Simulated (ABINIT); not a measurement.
An input for ABINIT 10.8.3 (Ca2Ge (Fm-3m)):

```
acell 3*1.0 Angstrom
rprim 
  -0.000000000000 3.593705330000 3.593705330000
  3.593705330000 -0.000000000000 3.593705330000
  3.593705330000 3.593705330000 -0.000000000000
ntypat 2
znucl 20 32
natom 3
typat 1 1 2
xred 
  0.750000000000 0.750000000000 0.750000000000
  0.250000000000 0.250000000000 0.250000000000
  0.000000000000 0.000000000000 0.000000000000
pp_dirpath "pseudos"
pseudos "Ca.upf, Ge.upf"
ecut 35
ngkpt 2 2 2
nshiftk 1
shiftk 0 0 0
kptopt 1
chksymbreak 0
istwfk *1
occopt 1
irdwfk 1
optdriver 4
nband 55
gwcalctyp 28
ecutsigx 35
symsigma 0
nkptgw 3
kptgw 
  0.0000000000 0.0000000000 0.0000000000
  0.5000000000 0.0000000000 0.0000000000
  0.5000000000 0.5000000000 0.0000000000
bdgw 
  14 26
  14 26
  14 26
ecuteps 3.2
irdscr 1
ppmodel 1
irdqps 1
indata_prefix "in"
outdata_prefix "out"
tmpdata_prefix "tmp"
```

```sh
OMP_NUM_THREADS=1 mpirun -n 4 abinit run.abi > log
```

Q: Estimate wall time and host memory on 4 MPI ranks of Arm Neoverse N1, shared host.

It took 19 s; on shared hardware allow 9.4 s to 38 s. Peak host memory was 1.3 GiB.

[Paths, hosts, dates, memory and timing lines, banners, echoed tables and standing remarks are left out of the program output.]

[Logs are printed without paths, hosts, clocks, repeated set-up lines and the standing remarks that a program may print on its own settings, such as how far it seeks lower states.]

[Runs of the session that timed out or met a known fault of the program may be left out.]

[Hosts, paths, dates, database ids (printed as entryN), source tags and the programs' standing remarks are cut or masked in the printed files.]

[G0W0 gaps are taken among the corrected bands and points alone; a level outside them can change the order at an edge.]

[Where the unnamed code stands beside ABINIT at settings called matched, ABINIT's density can come from a denser mesh and the files from another edition; pairs whose starting gaps differed by over 0.03 eV were left out, so agreement reads better than it is.]
